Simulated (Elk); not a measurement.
# KTiS2: cost and accuracy of the k mesh

Aim: see how far moments and order energies of KTiS2 move with the k mesh, and what each rung costs.

Program: Elk 11.2.3 (patched build). Level of theory: PBE with U = 3.75 eV on Ti d; all-electron APW+lo, Dirac cores, scalar-relativistic bands. Results are calculated unless marked as measured.

**1. Set-up**

It takes space group R3m (No. 160, trigonal). Conventional cell: a = 3.650 Å, b = 3.650 Å, c = 22.115 Å, α = 90.00°, β = 90.00°, γ = 120.00°. Nearest to K lie 6 S at 3.10 to 3.15 Å. Nearest to Ti lie 6 S at 2.51 to 2.52 Å. S has 3 Ti at 2.51 Å and 3 K at 3.10 Å nearest. Nearest to S lie 3 Ti at 2.52 Å and 3 K at 3.15 Å. Farther neighbours and most contacts between anions are not listed.

The cell comes from a database of computed structures and need not be the stable phase.

**2. Rung 1 (mesh 2×2×2), start ferro +**

The ladder starts at a coarse mesh; cost grows with the number of points.

The last three numbers of an atom's line are a seed field in its sphere. It points against the wanted moment and shrinks by the factor reducebf each loop.

elk.in reads:

```
tasks
  0

xctype
  20

rgkmax
  7.0

nempty
  14

swidth
  0.003

reducebf
  0.6

epsengy
  1e-05

maxscl
  100

lmaxi
  3

spinpol
  .true.

sppath
  './'

avec
  3.44881106782 1.99117199832 13.93064281268
  -3.44881106782 1.99117199832 13.93064281268
  0.00000000000 -3.98234399683 13.93064281268

atoms
  3
  'K.in'
  1
  0.8183310000 0.8183310000 0.8183310000   0.000000 0.000000 0.000000
  'Ti.in'
  1
  0.9868010000 0.9868010000 0.9868010000   0.000000 0.000000 -0.100000
  'S.in'
  2
  0.3821880000 0.3821880000 0.3821880000   0.000000 0.000000 0.000000
  0.5906790000 0.5906790000 0.5906790000   0.000000 0.000000 0.000000

ngridk
  2 2 2

dft+u
  1 1
  2 2 0.137810 0.000000
```

On the command line:

```
OMP_NUM_THREADS=4 elk
```

Numbers of over 12 decimals in the logs are rounded to 6 here.

Output:

```text
Warning(gndstate): forces or DFT+U at lmaxo under 8 : 6
  [figures from our tests cut]: type lmaxo 8 and lmaxapw 10

--- INFO.OUT ---
┌─────────────────────────┐
│ Elk code version 11.2.3 │
└─────────────────────────┘

All units are atomic (Hartree, Bohr, etc.)

┌─────────────────────────────────────────────────┐
│ Ground-state run starting from atomic densities │
└─────────────────────────────────────────────────┘

Lattice vectors :
   3.448811068       1.991171998       13.93064281
  -3.448811068       1.991171998       13.93064281
   0.000000000      -3.982343997       13.93064281

Species : 1 (K)
 parameters loaded from : K.in
 name : potassium
 nuclear charge    :   -19.00000000
 electronic charge :    19.00000000
 atomic mass :    71271.84090
 muffin-tin radius :    2.400000000
 number of radial points in muffin-tin :    993
 inner part over the whole radius :   0.9891652203E-02
 number on inner part of muffin-tin    :    697
 approximate nuclear radius :   0.6514746337E-04
 number of mesh points to nuclear radius :    319
 atomic positions (lattice), magnetic fields (Cartesian) :
  1 :   0.00000000  0.00000000  0.00000000    0.00000000  0.00000000  0.00000000

Species : 2 (Ti)
 parameters loaded from : Ti.in
 name : titanium
 nuclear charge    :   -22.00000000
 electronic charge :    22.00000000
 atomic mass :    87256.20317
 muffin-tin radius :    2.400000000
 number of radial points in muffin-tin :    993
 inner part over the whole radius :   0.9985722337E-02
 number on inner part of muffin-tin    :    699
 approximate nuclear radius :   0.6805665174E-04
 number of mesh points to nuclear radius :    325
 atomic positions (lattice), magnetic fields (Cartesian) :
  1 :   0.16847000  0.16847000  0.16847000    0.00000000  0.00000000 -0.10000000

Species : 3 (S)
 parameters loaded from : S.in
 name : sulphur
 nuclear charge    :   -16.00000000
 electronic charge :    16.00000000
 atomic mass :    58450.91931
 muffin-tin radius :    2.200000000
 number of radial points in muffin-tin :    793
 inner part over the whole radius :   0.9890556315E-02
 number on inner part of muffin-tin    :    554
 approximate nuclear radius :   0.6195814986E-04
 number of mesh points to nuclear radius :    251
 atomic positions (lattice), magnetic fields (Cartesian) :
  1 :   0.56385700  0.56385700  0.56385700    0.00000000  0.00000000  0.00000000
  2 :   0.77234800  0.77234800  0.77234800    0.00000000  0.00000000  0.00000000

Total number of atoms per unit cell :    4
Total muffin-tin volume :    205.0161478
 ratio of muffin-tin to unit cell volume :   0.3571802870

Spin treatment :
 spin-polarised
 global magnetic field (Cartesian) :    0.000000000       0.000000000       0.000000000
 collinear magnetisation in z-direction

Number of Bravais lattice symmetries :   12
Number of crystal symmetries         :    6
Crystal has no inversion symmetry
Complex Hermitian eigensolver will be used

k-point grid :      2     2     2
k-point offset :    0.000000000       0.000000000       0.000000000
k-point set is reduced with full crystal symmetry group
Total number of k-points :        4

Muffin-tin radius times maximum |G+k| :    7.000000000
 using average radius
Maximum |G+k| for APW functions       :    3.043478261
Maximum (1/2)|G+k|²                   :    4.631379962
Maximum |G| for potential and density :    12.00000000
Constant for pseudocharge density :    7
 order of it for each species :   14  14  14
 order of it for pair densities of each species (exact exchange by exxq0 0: 14) :   11  11   8
Radial integration step length :    1

G-vector grid sizes :     56    56    56
Number of G-vectors :    16757

Maximum angular momentum used for
 APW functions            :    8
 outer part of muffin-tin :    6
 inner part of muffin-tin :    3

Number of empty states         :     56
Total number of valence states :    146
Total number of core states    :     40

Third-order local-orbitals added for an l without core states : T
Total number of local-orbitals :     36

Exchange-correlation functional :     20     0     0
 Perdew-Burke-Ernzerhof, Phys. Rev. Lett. 77, 3865 (1996)
 gradient requirement :    1
 generalised gradient approximation (GGA)

DFT+U calculation
 fully localised limit (FLL)
 see Phys. Rev. B 52, R5467 (1995)
 species : 2 (Ti), l = 2, U =   0.13781000, J =   0.00000000

Smearing type :    3
 Fermi-Dirac
Smearing width :   0.3000000000E-02
Effective electronic temperature (K) :    947.3250744

Mixing type :    3
 Broyden mixing, J. Phys. A: Math. Gen. 17, L317 (1984)

Kohn-Sham potential initialised from atomic data

┌──────────────────────────────┐
│ Self-consistent loop started │
└──────────────────────────────┘

┌─────────────────┐
│ Loop number : 1 │
└─────────────────┘

Energies :
 Fermi                       :     0.98483393188276E-01
 sum of occupied eigenvalues :     -1300.7947424058
 electron kinetic            :      2269.1674699878
 core electron kinetic       :      2140.3562011344
 Coulomb                     :     -4397.4637307473
 Coulomb potential           :     -3400.4870397191
 nuclear-nuclear             :     -345.96749150070
 electron-nuclear            :     -4711.3662544296
 Hartree                     :      659.87001518302
 Madelung                    :     -2697.2202108878
 xc potential                :     -169.44637816010
 xc effective B-field        :    -0.16178301727294E-01
 external B-field            :      0.000000
 exchange                    :     -124.00081582327
 correlation                 :     -2.973663
 DFT+U                       :     0.21162180350134E-01
 electron entropic           :    -0.11957870173449E-02
 total energy                :     -2255.2507736360
 (external B-field energy excluded from total)

Density of states at Fermi energy :    44.57882230
 (states/Hartree/unit cell)

Estimated indirect band gap :   0.1580151748E-01
 from k-point 2 to k-point 4
Estimated direct band gap   :   0.3328044501E-01
 at k-point 3

Charges :
 core                        :    40.00000000
 valence                     :    33.00000000
 interstitial                :    5.842531034
 muffin-tins (core leakage)
  species : 1 (K)
   atom 1                    :    17.56539315     ( -0.1018950986E-06)
  species : 2 (Ti)
   atom 1                    :    19.85901691     ( -0.2204142771E-06)
  species : 3 (S)
   atom 1                    :    14.87421861     (  0.6974122629E-04)
   atom 2                    :    14.85884031     (  0.6966328341E-04)
 total in muffin-tins        :    67.15746897
 total calculated charge     :    72.99892157
 total charge                :    73.00000000
 error                       :   0.1078430319E-02

Moments :
 interstitial                :   0.2373570673
 muffin-tins
  species : 1 (K)
   atom 1                    :   0.4061564886E-02
  species : 2 (Ti)
   atom 1                    :   0.7799902030
  species : 3 (S)
   atom 1                    :  -0.1199427609E-01
   atom 2                    :  -0.1559498801E-01
 total in muffin-tins        :   0.7564625038
 total moment                :   0.9938195711

[... earlier loops left out ...]

┌──────────────────┐
│ Loop number : 23 │
└──────────────────┘

Energies :
 Fermi                       :     0.206328
 sum of occupied eigenvalues :     -1293.0494077857
 electron kinetic            :      2270.4325072756
 core electron kinetic       :      2139.6293644409
 Coulomb                     :     -4397.8543032642
 Coulomb potential           :     -3399.0644878732
 nuclear-nuclear             :     -345.96749150070
 electron-nuclear            :     -4713.5186459809
 Hartree                     :      661.63183421742
 Madelung                    :     -2698.3220593276
 xc potential                :     -164.38537846190
 xc effective B-field        :    -0.32048759980511E-01
 external B-field            :      0.000000
 exchange                    :     -124.08230212863
 correlation                 :     -2.975161
 DFT+U                       :     0.53198684485599E-01
 electron entropic           :    -0.99657660198397E-06
 total energy                :     -2254.4260612787
 (external B-field energy excluded from total)

Density of states at Fermi energy :   0.9618142692E-02
 (states/Hartree/unit cell)

Estimated indirect band gap :   0.5924666755E-01
 from k-point 4 to k-point 3
Estimated direct band gap   :   0.6499163648E-01
 at k-point 4

Charges :
 core                        :    40.00000000
 valence                     :    33.00000000
 interstitial                :    5.885038011
 muffin-tins (core leakage)
  species : 1 (K)
   atom 1                    :    17.63068545     ( -0.1014163011E-06)
  species : 2 (Ti)
   atom 1                    :    20.17725687     ( -0.2204353127E-06)
  species : 3 (S)
   atom 1                    :    14.66021104     (  0.7146330505E-04)
   atom 2                    :    14.64680864     (  0.7131169306E-04)
 total in muffin-tins        :    67.11496199
 total calculated charge     :    72.99886396
 total charge                :    73.00000000
 error                       :   0.1136036116E-02

Moments :
 interstitial                :  -0.1663284912
 muffin-tins
  species : 1 (K)
   atom 1                    :  -0.3437058159E-02
  species : 2 (Ti)
   atom 1                    :  -0.8666175172
  species : 3 (S)
   atom 1                    :   0.1652846057E-01
   atom 2                    :   0.1995858745E-01
 total in muffin-tins        :  -0.8335675273
 total moment                :  -0.9998960186

┌──────────────────────────────┐
│ Self-consistent loop stopped │
└──────────────────────────────┘

Warning : forces or DFT+U at lmaxo under 8 : 6

Wrote STATE.OUT
```

Wall time 62 s (4 threads of Arm Neoverse N1, shared host); peak memory 0.36 GiB.

Spin moment in the muffin-tin sphere by atom:

```csv
atom,spin moment in the muffin-tin sphere (μB)
K1,-0.003
Ti2,-0.867
S3,0.017
S4,0.020
```

This step gave:

| Property | Result |
| --- | --- |
| magnetization | -0.9999 μB |
| final state | ferromagnetic |

The seeded moments ended reversed as a whole, which leaves the pattern as it was.

After 23 cycles the largest moment stands at 0.867 μB.

**3. Rung 2 (mesh 4×4×4), start ferro +**

Changes to elk.in since step 2:

```diff
@@ -52,3 +52,3 @@
 ngridk
-  2 2 2
+  4 4 4
```

On the command line:

```
OMP_NUM_THREADS=4 elk
```

Output:

```text
Warning(gndstate): forces or DFT+U at lmaxo under 8 : 6
  [figures from our tests cut]: type lmaxo 8 and lmaxapw 10

--- INFO.OUT ---
┌─────────────────────────┐
│ Elk code version 11.2.3 │
└─────────────────────────┘

All units are atomic (Hartree, Bohr, etc.)

┌─────────────────────────────────────────────────┐
│ Ground-state run starting from atomic densities │
└─────────────────────────────────────────────────┘

Lattice vectors :
   3.448811068       1.991171998       13.93064281
  -3.448811068       1.991171998       13.93064281
   0.000000000      -3.982343997       13.93064281

Species : 1 (K)
 muffin-tin radius :    2.400000000
 atomic positions (lattice), magnetic fields (Cartesian) :
  1 :   0.00000000  0.00000000  0.00000000    0.00000000  0.00000000  0.00000000

Species : 2 (Ti)
 muffin-tin radius :    2.400000000
 atomic positions (lattice), magnetic fields (Cartesian) :
  1 :   0.16847000  0.16847000  0.16847000    0.00000000  0.00000000 -0.10000000

Species : 3 (S)
 muffin-tin radius :    2.200000000
 atomic positions (lattice), magnetic fields (Cartesian) :
  1 :   0.56385700  0.56385700  0.56385700    0.00000000  0.00000000  0.00000000
  2 :   0.77234800  0.77234800  0.77234800    0.00000000  0.00000000  0.00000000

Total number of atoms per unit cell :    4
Total muffin-tin volume :    205.0161478
 ratio of muffin-tin to unit cell volume :   0.3571802870

Spin treatment :
 spin-polarised
 global magnetic field (Cartesian) :    0.000000000       0.000000000       0.000000000
 collinear magnetisation in z-direction

Number of Bravais lattice symmetries :   12
Number of crystal symmetries         :    6
Crystal has no inversion symmetry
Complex Hermitian eigensolver will be used

k-point grid :      4     4     4
[...]
electron-nuclear            :     -4713.3085813493
 Hartree                     :      661.44567122045
 Madelung                    :     -2698.2133937706
 xc potential                :     -164.36181290324
 xc effective B-field        :    -0.33606541497007E-01
 external B-field            :      0.000000
 exchange                    :     -124.06361951031
 correlation                 :     -2.976683
 DFT+U                       :     0.54842453195908E-01
 electron entropic           :    -0.75193927786748E-06
 total energy                :     -2254.4475834584
 (external B-field energy excluded from total)

Density of states at Fermi energy :   0.7075656123E-02
 (states/Hartree/unit cell)

Estimated indirect band gap :   0.5885533924E-01
 from k-point 12 to k-point 8
Estimated direct band gap   :   0.6283303564E-01
 at k-point 12

Charges :
 core                        :    40.00000000
 valence                     :    33.00000000
 interstitial                :    5.933126498
 muffin-tins (core leakage)
  species : 1 (K)
   atom 1                    :    17.62973702     ( -0.1014209143E-06)
  species : 2 (Ti)
   atom 1                    :    20.18060892     ( -0.2204351865E-06)
  species : 3 (S)
   atom 1                    :    14.63463013     (  0.7114334382E-04)
   atom 2                    :    14.62189743     (  0.7099992595E-04)
 total in muffin-tins        :    67.06687350
 total calculated charge     :    72.99898684
 total charge                :    73.00000000
 error                       :   0.1013157694E-02

Moments :
 interstitial                :   0.1466843374
 muffin-tins
  species : 1 (K)
   atom 1                    :   0.2012864676E-02
  species : 2 (Ti)
   atom 1                    :   0.8892733647
  species : 3 (S)
   atom 1                    :  -0.1708671204E-01
   atom 2                    :  -0.2093786508E-01
 total in muffin-tins        :   0.8532616523
 total moment                :   0.9999459897

┌──────────────────────────────┐
│ Self-consistent loop stopped │
└──────────────────────────────┘

Warning : forces or DFT+U at lmaxo under 8 : 6

Wrote STATE.OUT
```

Wall time 3.8 min (4 threads); peak memory 0.38 GiB; 14 min of CPU time.

Spin moment in the muffin-tin sphere by atom:

```
atom  spin moment in the muffin-tin sphere (μB)
  K1                                      0.002
 Ti2                                      0.889
  S3                                     -0.017
  S4                                     -0.021
```

Read from the output:

* magnetization: 0.9999 μB
* final state: ferromagnetic

The largest moment moves by +0.02 μB from rung 1, at 4.7 times its CPU time.

(Continued in part 2 of 2.)

[Logs and program files are shortened in this print: banners, set-up blocks, solver, clock and traceback lines can be left out without a mark of their own.]

[Logs are printed without paths, hosts, clocks, repeated set-up lines and the standing remarks that a program may print on its own settings, such as how far it seeks lower states.]

[Hosts, paths, dates, database ids (printed as entryN), source tags and the programs' standing remarks are cut or masked in the printed files.]

[Where a cell is said to come from a database of computed structures, the database is the Materials Project.]
